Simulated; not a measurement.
# H_O in SiO2 (P3_121), charge +1

How does the lattice of SiO2 (P3_121) respond to H_O at charge +1, and which states lie at the filling edge? The model is a cell of 72 host atoms with 1 O taken out and 1 H put in.

Main program and level: unnamed code; plane-wave PAW DFT, PBE; relaxation and single points of a defect supercell at fixed charge in a uniform background.

### Step 1. Starting point

The cell holds 72 atoms: 24 Si, 47 O and 1 H. Its edges and angles: a = 10.042 Å, b = 10.042 Å, c = 11.019 Å, α = 90.0°, β = 90.0°, γ = 120.0°. It derives from SiO2 (space group P3_121). Nearest the centre at fractional (0.293, 0.421, 0.564): H14 at 0.00 Å, Si10 at 1.63 Å, Si30 at 1.63 Å, O9 at 2.63 Å, O35 at 2.65 Å, O34 at 2.65 Å, O16 at 2.65 Å, O4 at 2.68 Å. The cell carries charge +1.

Screening for the image-charge correction: ε∞ = (2.49, 2.49, 2.52), ε0 = (4.64, 4.64, 4.86), computed on the host (DFPT, PBEsol, on the r2SCAN cell), and a cell off the functional's own equilibrium shifts the ionic part.

The cell's shortest repeat is 10.0 Å.

### Step 2. Relaxation, PBE

Each atom starts 0.05 Å or so off its site in a random direction. Forces are taken at the zone centre alone. The cell holds 1 electron fewer than the neutral one, with a uniform background that keeps it neutral on the whole.

Input file qp1.relax_smeared/input.yaml:

```yaml
crystal:
  lattice:
    - [10.04161212, 0.0, 0.0]
    - [-5.02080606, 8.69629119, 0.0]
    - [0.0, 0.0, 11.01850023]
  atoms:
    - { symbol: Si, position: [0.26176461, 0.26176461, 0.0] }
    - { symbol: Si, position: [0.0, 0.23823539, 0.33333333] }
    - { symbol: Si, position: [0.23823539, 0.0, 0.16666667] }
    - { symbol: O, position: [0.1279374, 0.20722399, 0.39723509] }
    - { symbol: O, position: [0.29277601, 0.42071341, 0.06390176] }
    - { symbol: O, position: [0.07928659, 0.3720626, 0.23056842] }
    - { symbol: O, position: [0.20722399, 0.1279374, 0.10276491] }
    - { symbol: O, position: [0.3720626, 0.07928659, 0.26943158] }
    - { symbol: O, position: [0.42071341, 0.29277601, 0.43609824] }
    - { symbol: Si, position: [0.26176461, 0.26176461, 0.5] }
    - { symbol: Si, position: [0.0, 0.23823539, 0.83333333] }
    - { symbol: Si, position: [0.23823539, 0.0, 0.66666667] }
    - { symbol: O, position: [0.1279374, 0.20722399, 0.89723509] }
    - { symbol: H, position: [0.29277601, 0.42071341, 0.56390176] }
    - { symbol: O, position: [0.07928659, 0.3720626, 0.73056842] }
    - { symbol: O, position: [0.20722399, 0.1279374, 0.60276491] }
    - { symbol: O, position: [0.3720626, 0.07928659, 0.76943158] }
    - { symbol: O, position: [0.42071341, 0.29277601, 0.93609824] }
    - { symbol: Si, position: [0.26176461, 0.76176461, 0.0] }
    - { symbol: Si, position: [0.0, 0.73823539, 0.33333333] }
    - { symbol: Si, position: [0.23823539, 0.5, 0.16666667] }
    - { symbol: O, position: [0.1279374, 0.70722399, 0.39723509] }
    - { symbol: O, position: [0.29277601, 0.92071341, 0.06390176] }
    - { symbol: O, position: [0.07928659, 0.8720626, 0.23056842] }
    - { symbol: O, position: [0.20722399, 0.6279374, 0.10276491] }
    - { symbol: O, position: [0.3720626, 0.57928659, 0.26943158] }
    - { symbol: O, position: [0.42071341, 0.79277601, 0.43609824] }
    - { symbol: Si, position: [0.26176461, 0.76176461, 0.5] }
    - { symbol: Si, position: [0.0, 0.73823539, 0.83333333] }
    - { symbol: Si, position: [0.23823539, 0.5, 0.66666667] }
    - { symbol: O, position: [0.1279374, 0.70722399, 0.89723509] }
    - { symbol: O, position: [0.29277601, 0.92071341, 0.56390176] }
    - { symbol: O, position: [0.07928659, 0.8720626, 0.73056842] }
    - { symbol: O, position: [0.20722399, 0.6279374, 0.60276491] }
    - { symbol: O, position: [0.3720626, 0.57928659, 0.76943158] }
    - { symbol: O, position: [0.42071341, 0.79277601, 0.93609824] }
    - { symbol: Si, position: [0.76176461, 0.26176461, 0.0] }
    - { symbol: Si, position: [0.5, 0.23823539, 0.33333333] }
    - { symbol: Si, position: [0.73823539, 0.0, 0.16666667] }
    - { symbol: O, position: [0.6279374, 0.20722399, 0.39723509] }
    - { symbol: O, position: [0.79277601, 0.42071341, 0.06390176] }
    - { symbol: O, position: [0.57928659, 0.3720626, 0.23056842] }
    - { symbol: O, position: [0.70722399, 0.1279374, 0.10276491] }
    - { symbol: O, position: [0.8720626, 0.07928659, 0.26943158] }
    - { symbol: O, position: [0.92071341, 0.29277601, 0.43609824] }
    - { symbol: Si, position: [0.76176461, 0.26176461, 0.5] }
    - { symbol: Si, position: [0.5, 0.23823539, 0.83333333] }
    - { symbol: Si, position: [0.73823539, 0.0, 0.66666667] }
    - { symbol: O, position: [0.6279374, 0.20722399, 0.89723509] }
    - { symbol: O, position: [0.79277601, 0.42071341, 0.56390176] }
    - { symbol: O, position: [0.57928659, 0.3720626, 0.73056842] }
    - { symbol: O, position: [0.70722399, 0.1279374, 0.60276491] }
    - { symbol: O, position: [0.8720626, 0.07928659, 0.76943158] }
    - { symbol: O, position: [0.92071341, 0.29277601, 0.93609824] }
    - { symbol: Si, position: [0.76176461, 0.76176461, 0.0] }
    - { symbol: Si, position: [0.5, 0.73823539, 0.33333333] }
    - { symbol: Si, position: [0.73823539, 0.5, 0.16666667] }
    - { symbol: O, position: [0.6279374, 0.70722399, 0.39723509] }
    - { symbol: O, position: [0.79277601, 0.92071341, 0.06390176] }
    - { symbol: O, position: [0.57928659, 0.8720626, 0.23056842] }
    - { symbol: O, position: [0.70722399, 0.6279374, 0.10276491] }
    - { symbol: O, position: [0.8720626, 0.57928659, 0.26943158] }
    - { symbol: O, position: [0.92071341, 0.79277601, 0.43609824] }
    - { symbol: Si, position: [0.76176461, 0.76176461, 0.5] }
    - { symbol: Si, position: [0.5, 0.73823539, 0.83333333] }
    - { symbol: Si, position: [0.73823539, 0.5, 0.66666667] }
    - { symbol: O, position: [0.6279374, 0.70722399, 0.89723509] }
    - { symbol: O, position: [0.79277601, 0.92071341, 0.56390176] }
    - { symbol: O, position: [0.57928659, 0.8720626, 0.73056842] }
    - { symbol: O, position: [0.70722399, 0.6279374, 0.60276491] }
    - { symbol: O, position: [0.8720626, 0.57928659, 0.76943158] }
    - { symbol: O, position: [0.92071341, 0.79277601, 0.93609824] }
  host:
    repeats: [2, 2, 2]
    atoms:
      - { symbol: Si, position: [0.52352922, 0.52352922, 0.0] }
      - { symbol: Si, position: [0.0, 0.47647078, 0.66666667] }
      # ... 7 more atoms of the perfect host
total_charge: 1
basis:
  ecutwfc: 420
  xc_grid: 2
hamiltonian:
  xc: pbe
  pseudopotentials: { kind: paw, paw: { folder: soft_1 } }
kpoints:
  mp_grid: { grid: [1, 1, 1] }
scf:
  occupations: { method: fermi_dirac, width: 0.01 }
  max_iter: 100
output:
  forces: true
  charged_corrections:
    epsilon: [2.49, 2.49, 2.52]
    static_epsilon: [4.64, 4.64, 4.86]
    defect_position: [0.292776, 0.420713, 0.563902]
relax:
  f_tol: 0.01
  max_steps: 80
  random_displacement: { amplitude: 0.05, seed: 5507 }
checkpoint:
  write: "../qp1.relax_smeared.run"
  compress: false
  write_wavefunctions: true
  write_every: 100000
```

Run with:

```console
dft run input.yaml --threads 4 --pin off --max-ram 7536MiB --backend cpu --events-out ev --progress --plain --runs-dir out
```

Numbers of over 12 decimals in the logs are rounded to 6 here.

Output:

```text
[... repeated set-up lines and file paths are left out, and long positions are rounded to six places ...]
Engine: dft, aarch64-unknown-linux-gnu
Pseudopotentials: kind: paw
Pseudopotential: Si, paw, valence charge 4, recommended cutoff 420 eV (normal), soft_1/Si.paw
Pseudopotential: O, paw, valence charge 6, recommended cutoff 420 eV (normal), soft_1/O.paw
Pseudopotential: H, paw, valence charge 1, recommended cutoff 420 eV (normal), soft_1/H.paw
Functional definition: PBE
  parameter kappa = 0.804
  parameter beta = 0.066725
  exchange = pbe_x(kappa = kappa, mu = beta*pi^2/3)
  correlation = pbe_c(beta = beta)
Crystal: 72 atoms, lattice volume = 962.188 Å³
Basis set: ecut = 420 eV, 18793 PW (Γ), exchange–correlation on 144×144×150 points (8 copies of the dense FFT grid, shifted against one another)
Bands: 261, of which v1, the nominal top of the filled ones, is band 189 counted from 1 (188 counted from 0)
Symmetry: 1 space group operations
k-points: 1
Non-local potential: Si, projectors of the file, l = 0: 2, l = 1: 2, l = 2: 1
Non-local potential: O, projectors of the file, l = 0: 2, l = 1: 2, l = 2: 1
Non-local potential: H, projectors of the file, l = 0: 2, l = 1: 1
PAW form: soft (Blöchl's): semilocal exchange-correlation on the pseudo side does not see the compensation charge
PAW one-centre angular grid: Si, 110 points (default); XC on 64 Gauss nodes
PAW one-centre angular grid: O, 110 points (default); XC on 64 Gauss nodes
PAW one-centre angular grid: H, 110 points (default); XC on 64 Gauss nodes
Initial density: superposition of atomic densities (chi_scale 0.1, normalization cell, long waves kept (reshape's long-wave potential 0.28 eV rms))
Initial wavefunctions: pseudopotential atomic-orbital guess
Functional: x = pbe(κ = 0.804, μ = 0.219515), c = pbe(β = 0.066725)
SCF iter   1: F=—  HF=-42067.491304 eV  |F-HF|=—  |Δ(HF+E_count)|=         —  Δρ=1.33e-1  dr2=1.54e2  ethr=3.10e-3  ⟨swp⟩=6.0  Hψ=1165  notcnv=0  defer=35
preconditioner: auto → Resta (q_TF=auto, 2.335 Å⁻¹)  ε∞=2.7  [insulator: Δε(μ)=4.879 eV  Ē_g=17.690 eV  σ=0.010 eV  W_gap=1.00  n_scr=212 (ndim 8)  ℏωp=23.3 eV  f_vac=0.011  D(μ)=0.00/eV (n_scr^D=0)  ε∞_Penn≈2.7]
SCF iter   2: F=—  HF=-42025.165061 eV  |F-HF|=—  |Δ(HF+E_count)|=    4.23e1  Δρ=4.43e-2  dr2=7.95e0  ethr=3.10e-3  ⟨swp⟩=4.0  Hψ=626  notcnv=0  defer=68
SCF iter   3: F=—  HF=-42024.413378 eV  |F-HF|=—  |Δ(HF+E_count)|=   7.52e-1  Δρ=2.18e-2  dr2=2.58e0  ethr=2.10e-3  ⟨swp⟩=2.0  Hψ=305  notcnv=0  defer=68
SCF iter   4: F=—  HF=-42024.528306 eV  |F-HF|=—  |Δ(HF+E_count)|=   1.15e-1  Δρ=4.15e-3  dr2=1.29e-1  ethr=6.83e-4  ⟨swp⟩=3.0  Hψ=386  notcnv=0  defer=68
SCF iter   5: F=—  HF=-42024.523809 eV  |F-HF|=—  |Δ(HF+E_count)|=   4.50e-3  Δρ=1.34e-3  dr2=1.40e-2  ethr=3.41e-5  ⟨swp⟩=3.0  Hψ=390  notcnv=0  defer=68
SCF iter   6: F=—  HF=-42024.540968 eV  |F-HF|=—  |Δ(HF+E_count)|=   1.72e-2  Δρ=4.12e-4  dr2=1.55e-3  ethr=3.70e-6  ⟨swp⟩=3.0  Hψ=481  notcnv=0  defer=68
SCF iter   7: F=—  HF=-42024.542050 eV  |F-HF|=—  |Δ(HF+E_count)|=   1.08e-3  Δρ=1.96e-4  dr2=3.24e-4  ethr=4.11e-7  ⟨swp⟩=2.0  Hψ=386  notcnv=0  defer=68
SCF iter   8: F=—  HF=-42024.542123 eV  |F-HF|=—  |Δ(HF+E_count)|=   7.35e-5  Δρ=5.88e-5  dr2=3.64e-5  ethr=8.56e-8  ⟨swp⟩=2.0  Hψ=379  notcnv=0  defer=68
SCF iter   9: F=—  HF=-42024.542168 eV  |F-HF|=—  |Δ(HF+E_count)|=   4.44e-5  Δρ=1.91e-5  dr2=2.55e-6  ethr=9.63e-9  ⟨swp⟩=2.0  Hψ=382  notcnv=0  defer=68
SCF iter  10: F=-42024.542169 eV  HF=-42024.542169 eV  |F-HF|=1.23e-7  |Δ(HF+E_count)|=   1.56e-6  Δρ=1.11e-5  dr2=8.66e-7  ethr=6.61e-10  ⟨swp⟩=5.0  Hψ=830  notcnv=0
SCF 1 converged in 10 iterations: F = -42024.542169 eV  dr2 = 8.66e-7
  greatest PAW one-centre occupation: 0.863 electrons in one spin orbital (limit 2), on the O atom at site 41 (counted from 0), in its partial waves of l = 0
relax step   1: F+E_penalty+E_count = -42024.54216923 eV  Δ(F+E_penalty+E_count) = +0.000e0 eV  max|allowed force component| = 3.822e0 eV/Å  Δτ_max = 0.0000 Å  (10 SCF iters, dr2 threshold 2.50e-6 eV, accepted)
[... the SCF cycles and remarks between the steps are left out from here to the last step ...]
relax step   2: F+E_penalty+E_count = -42026.70616498 eV  Δ(F+E_penalty+E_count) = -2.164e0 eV  max|allowed force component| = 2.400e0 eV/Å  Δτ_max = 0.0783 Å  (6 SCF iters, dr2 threshold 1.00e-4 eV, accepted)
relax step   3: F+E_penalty+E_count = -42028.15198016 eV  Δ(F+E_penalty+E_count) = -1.446e0 eV  max|allowed force component| = 6.424e-1 eV/Å  Δτ_max = 0.2000 Å  (7 SCF iters, dr2 threshold 1.00e-4 eV, accepted)
relax step   4: F+E_penalty+E_count = -42028.26115513 eV  Δ(F+E_penalty+E_count) = -1.092e-1 eV  max|allowed force component| = 1.673e-1 eV/Å  Δτ_max = 0.0584 Å  (6 SCF iters, dr2 threshold 2.96e-5 eV, accepted)
relax step   5: F+E_penalty+E_count = -42028.27771641 eV  Δ(F+E_penalty+E_count) = -1.656e-2 eV  max|allowed force component| = 9.807e-2 eV/Å  Δτ_max = 0.0152 Å  (5 SCF iters, dr2 threshold 1.90e-6 eV, accepted)
relax step   6: F+E_penalty+E_count = -42028.29637580 eV  Δ(F+E_penalty+E_count) = -1.866e-2 eV  max|allowed force component| = 1.524e-1 eV/Å  Δτ_max = 0.0809 Å  (8 SCF iters, dr2 threshold 6.52e-7 eV, accepted)
relax step   7: F+E_penalty+E_count = -42028.29843072 eV  Δ(F+E_penalty+E_count) = -2.055e-3 eV  max|allowed force component| = 1.293e-1 eV/Å  Δτ_max = 0.0190 Å  (5 SCF iters, dr2 threshold 7.98e-6 eV, accepted)
relax step   8: F+E_penalty+E_count = -42028.29764197 eV  Δ(F+E_penalty+E_count) = +7.887e-4 eV  max|allowed force component| = 1.340e-1 eV/Å  Δτ_max = 0.0471 Å  (5 SCF iters, dr2 threshold 1.20e-5 eV, rejected (line search))
relax step   9: F+E_penalty+E_count = -42028.30148013 eV  Δ(F+E_penalty+E_count) = -3.049e-3 eV  max|allowed force component| = 2.142e-2 eV/Å  Δτ_max = 0.0192 Å  (7 SCF iters, accepted)
SCF iter   1: F=—  HF=-42028.302520 eV  |F-HF|=—  |Δ(HF+E_count)|=         —  Δρ=3.71e-4  dr2=9.60e-4  ethr=4.11e-6  ⟨swp⟩=5.0  Hψ=624  notcnv=0  defer=68
SCF iter   2: F=—  HF=-42028.302274 eV  |F-HF|=—  |Δ(HF+E_count)|=   2.46e-4  Δρ=1.94e-4  dr2=2.69e-4  ethr=2.54e-7  ⟨swp⟩=3.0  Hψ=465  notcnv=0  defer=68
SCF iter   3: F=—  HF=-42028.302210 eV  |F-HF|=—  |Δ(HF+E_count)|=   6.45e-5  Δρ=5.13e-5  dr2=1.60e-5  ethr=7.11e-8  ⟨swp⟩=2.0  Hψ=367  notcnv=0  defer=68
SCF iter   4: F=—  HF=-42028.301638 eV  |F-HF|=—  |Δ(HF+E_count)|=   5.72e-4  Δρ=1.71e-5  dr2=1.60e-6  ethr=4.22e-9  ⟨swp⟩=2.0  Hψ=381  notcnv=0  defer=68
SCF iter   5: F=—  HF=-42028.301638 eV  |F-HF|=—  |Δ(HF+E_count)|=   3.26e-7  Δρ=4.91e-6  dr2=2.02e-7  ethr=4.23e-10  ⟨swp⟩=2.0  Hψ=295  notcnv=0  defer=68
SCF iter   6: F=-42028.301638 eV  HF=-42028.301638 eV  |F-HF|=8.51e-9  |Δ(HF+E_count)|=   5.74e-8  Δρ=1.85e-6  dr2=2.83e-8  ethr=2.65e-11  ⟨swp⟩=4.0  Hψ=785  notcnv=0
SCF 10 converged in 6 iterations: F = -42028.301638 eV  dr2 = 2.83e-8
relax step  10: F+E_penalty+E_count = -42028.30163810 eV  Δ(F+E_penalty+E_count) = -1.580e-4 eV  max|allowed force component| = 5.461e-3 eV/Å  Δτ_max = 0.0051 Å  (6 SCF iters, accepted)
NSCF: frozen V_eff on 1 k-points
the band table was solved once a step of the walk had ended and its energy, with any forces and stress, was formed, with the checks that follow a solve (1278 applications of the Hamiltonian). They found nothing against the state; [...]
SCF converged after 6 iterations
Free energy (F): -42028.301638 eV
Harris-Foulkes:  -42028.301638 eV  (|F-HF|=8.51e-9)
Internal energy: -42028.301638 eV  (E = F + TS)
E sigma→0 (E₀):  -42028.301638 eV
Fermi energy:    4.119350 eV
--- Per-component energies (eV) ---
  E_band       = -1835.467195
  E_kinetic    = 9132.045144
  E_local      = -24047.604023  (includes V_loc(G=0)·N_el)
  E_nonlocal   = 2978.267507
  E_hartree    = 8857.264644
  E_xc         = -4742.260670
  E_vxc        = -5470.344240  (∫ρ·V_xc dr)
  E_paw        = -19978.493660  (= ΣΔE_a)
  E_vpaw       = -2142.392928  (= ΣTr[D̂ρ^β])
  E_aug_tail   = 0.038184  (compensation charges beyond the density's cutoff)
  E_ewald      = -14227.558763
  E_smearing   = -0.000000  (= −TS)
  E_closure    = -0.000000  (closes the sum)
  E_deformation_potential = 11.122422  (in the stress; not in F)
  Σ components = -42028.301638   (vs F -42028.301638, Δ=0.00e0)
--- Forces (eV/Å), atoms counted from 1 ---
  atom   1  Si    -0.00033300     0.00078629     0.00069017
  atom   2  Si    -0.00342476    -0.00031272    -0.00477608
  [... 1 atom left out ...]
  atom   4  O      0.00231919    -0.00116471     0.00173293
  [... 4 atoms left out ...]
  atom   9  O     -0.00179787    -0.00204460     0.00082987
  atom  10  Si    -0.00202696    -0.00526076    -0.00422818
  [... 3 atoms left out ...]
  atom  14  H      0.00546090     0.00120781     0.00126167
  atom  15  O     -0.00060536     0.00082308    -0.00264512
  atom  16  O     -0.00027186     0.00299969    -0.00177838
  [... 9 atoms left out ...]
  atom  26  O      0.00040763    -0.00046154     0.00136898
  [... 3 atoms left out ...]
  atom  30  Si    -0.00361428    -0.00273425     0.00369405
  [... 3 atoms left out ...]
  atom  34  O      0.00123066     0.00238710     0.00116717
  atom  35  O     -0.00182712     0.00350139    -0.00286545
  [... 37 atoms left out ...]
  max |Σ_I F_I| component: 8.72e-6 eV/Å
--- Charged-cell corrections in eV (Makov–Payne, q = +1.000 e, ε = [4.640, 4.640, 4.860]) ---
  F (periodic)     = -42028.301638  (uncorrected; the corrections below are reported, never added to it)
  E_corr1          = +0.439665  (monopole, q²α_M/2ε̄L, of the cell on which ε is isotropic)
  F Makov-Payne    = -42027.861973  (F + E_corr1; no measured alignment; for a localised charge, not one spread in a band: unchecked)
  no potential alignment in this run, which stands beside a crystal: run the host's input off dft write-host-input, and read the two finished runs by dft place-levels (neither reads a slab, a wire or a sheet, whose cell leaves a vacuum)
--- Band table (eV) ---
  k-point 0: bands = ["-17.3710", "-17.1668", "-16.9583", "-16.9017", [... 253 left out ...] "13.4192", "13.4836", "13.5323", "13.5615"]
--- Relaxed structure (10 steps of the walk, 9 accepted, 0 SCFs on fresh bases) ---
  F+E_penalty+E_count = -42028.30163810 eV   max|allowed force component| = 5.461e-3 eV/Å
  atoms:
    - { symbol: Si, position: [0.262371, 0.261780, 0.001368] }
    - { symbol: Si, position: [-0.005007, 0.243839, 0.333098] }
    [... 1 atom left out ...]
    - { symbol: O, position: [0.121862, 0.218675, 0.408936] }
    [... 4 atoms left out ...]
    - { symbol: O, position: [0.419559, 0.303428, 0.432616] }
    - { symbol: Si, position: [0.258788, 0.250864, 0.498461] }
    [... 3 atoms left out ...]
    - { symbol: H, position: [0.290622, 0.405559, 0.575924] }
    - { symbol: O, position: [0.079973, 0.362867, 0.725123] }
    - { symbol: O, position: [0.212969, 0.126313, 0.603776] }
    [... 9 atoms left out ...]
    - { symbol: O, position: [0.373697, 0.581700, 0.270007] }
    [... 3 atoms left out ...]
    - { symbol: Si, position: [0.236702, 0.500455, 0.673390] }
    [... 3 atoms left out ...]
    - { symbol: O, position: [0.213339, 0.612340, 0.585280] }
    - { symbol: O, position: [0.376743, 0.576967, 0.766974] }
    [... 37 atoms left out ...]
```

Elapsed: 55 s, on 4 threads of Arm Neoverse V1, shared host; peak memory 1.1 GiB.

Relaxation path:

| step | energy less that of the first step (eV) | largest force component (eV/Å) |
| --- | --- | --- |
| 1 | 0.0000 | 3.8217 |
| 2 | -2.1640 | 2.4002 |
| 3 | -3.6098 | 0.6424 |
| 4 | -3.7190 | 0.1673 |
| 5 | -3.7355 | 0.0981 |
| 6 | -3.7542 | 0.1524 |
| 7 | -3.7563 | 0.1293 |
| 8 | -3.7555 | 0.1340 |
| 9 | -3.7593 | 0.0214 |
| 10 | -3.7595 | 0.0055 |

Relaxation step 8 was tried and not accepted.

The atoms that moved most (Å, from the sites as typed, ahead of the random displacement, the mean shift of all atoms taken out):

| atom | dx | dy | dz | length |
| --- | --- | --- | --- | --- |
| O34 | 0.140 | -0.141 | -0.195 | 0.278 |
| O4 | -0.118 | 0.094 | 0.127 | 0.197 |
| H14 | 0.055 | -0.137 | 0.130 | 0.197 |
| O32 | 0.017 | -0.112 | 0.086 | 0.142 |
| O45 | -0.104 | 0.048 | -0.048 | 0.124 |
| O15 | 0.053 | -0.085 | -0.062 | 0.118 |
| O9 | -0.065 | 0.087 | -0.040 | 0.116 |
| O40 | -0.091 | -0.026 | 0.066 | 0.116 |

The largest force component ends at 0.0055 eV/Å, within the tolerance of 0.01 eV/Å. The energy fell by 3.76 eV, counted from the randomly displaced start.

Neighbours of H14 at the end:

| atom | distance (Å) |
| --- | --- |
| Si10 | 1.657 |
| Si30 | 1.694 |
| O16 | 2.526 |
| O15 | 2.540 |
| O34 | 2.557 |
| O9 | 2.559 |
| O4 | 2.569 |
| O35 | 2.579 |

(Part 1 of 2 ends here.)

[Logs are printed without paths, hosts, clocks, repeated set-up lines and the standing remarks that a program may print on its own settings, such as how far it seeks lower states.]

[Hosts, paths, dates, database ids (printed as entryN), source tags and the programs' standing remarks are cut or masked in the printed files.]

[A defect's name tells the site on which it was built; relaxed atoms can leave that site.]

[For some hosts the program warned that the k-mesh of the response run may be too coarse for force constants and the static dielectric constant; such warnings are not shown here.]
